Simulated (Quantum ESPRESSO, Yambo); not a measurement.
InP (F-43m), treated twice.

The database entry behind the starting cell differs from later determinations by our own check (0.1 to 0.3 % short, probably kX units), so it need not match the best structure at ambient conditions.

Symmetry: F-43m, No. 216, cubic system. The conventional cell has a = 5.861 Å, b = 5.861 Å, c = 5.861 Å, α = 90.00°, β = 90.00°, γ = 90.00°. Nearest to In lie 4 P at 2.54 Å. P has 4 In at 2.54 Å nearest. Farther neighbours are not listed.

```cif
data_structure
_symmetry_space_group_name_H-M 'P 1'
_symmetry_Int_Tables_number 1
_cell_length_a 4.1444
_cell_length_b 4.1444
_cell_length_c 4.1444
_cell_angle_alpha 60.000
_cell_angle_beta 60.000
_cell_angle_gamma 60.000
_cell_volume 50.33
loop_
_atom_site_label
_atom_site_type_symbol
_atom_site_fract_x
_atom_site_fract_y
_atom_site_fract_z
_atom_site_occupancy
In1 In 0.00000 0.00000 0.00000 1
P2 P 0.25000 0.25000 0.25000 1
```

The cell and positions come from the Crystallography Open Database and are kept as given unless a step says otherwise.

The first (Yambo, G0W0 on PBE, norm-conserving files, 4×4×4 mesh, 127 bands, screening to 197.3 eV, Godby-Needs plasmon pole) moved the gap on the mesh from 0.71 eV to 1.40 eV.

Q: What gap does the second give (Yambo, evGW0 on PBE, norm-conserving files, 4×4×4 mesh, 127 bands, screening to 197.3 eV, Godby-Needs plasmon pole, carried to self-consistency)?

1.47 eV, that is +0.07 eV from the first. Updating the levels in G widens the gap a little.

The 4×4×4 mesh is coarse for this cell, which bears on the long-range parts of exchange and screening.

The many-body steps are scalar-relativistic: spin-orbit coupling is not in them.

Wall times in the study that this comes from, which may hold more runs than are used here (PBE, InP, 2 atoms, cutoff 80 Ry), all on 4 MPI ranks of Arm Neoverse V1, shared host:

| program | run | k-mesh | bands | wall time |
| --- | --- | --- | --- | --- |
| Quantum ESPRESSO's pw.x | SCF | 6×6×6 | – | 6.1 s |
| Quantum ESPRESSO's pw.x | states at fixed density | 4×4×4 | 127 | 9.2 s |

Each time is that of one step. Some steps read the files of earlier runs, which need not all be listed here.

[Paths, hosts, dates, memory and timing lines, banners, echoed tables and standing remarks are left out of the program output.]

[Logs are printed without paths, hosts, clocks, repeated set-up lines and the standing remarks that a program may print on its own settings, such as how far it seeks lower states.]

[Runs of the session that timed out or met a known fault of the program may be left out.]

[Hosts, paths, dates, database ids (printed as entryN), source tags and the programs' standing remarks are cut or masked in the printed files.]

[This study's Quantum ESPRESSO runs used version 7.5.]
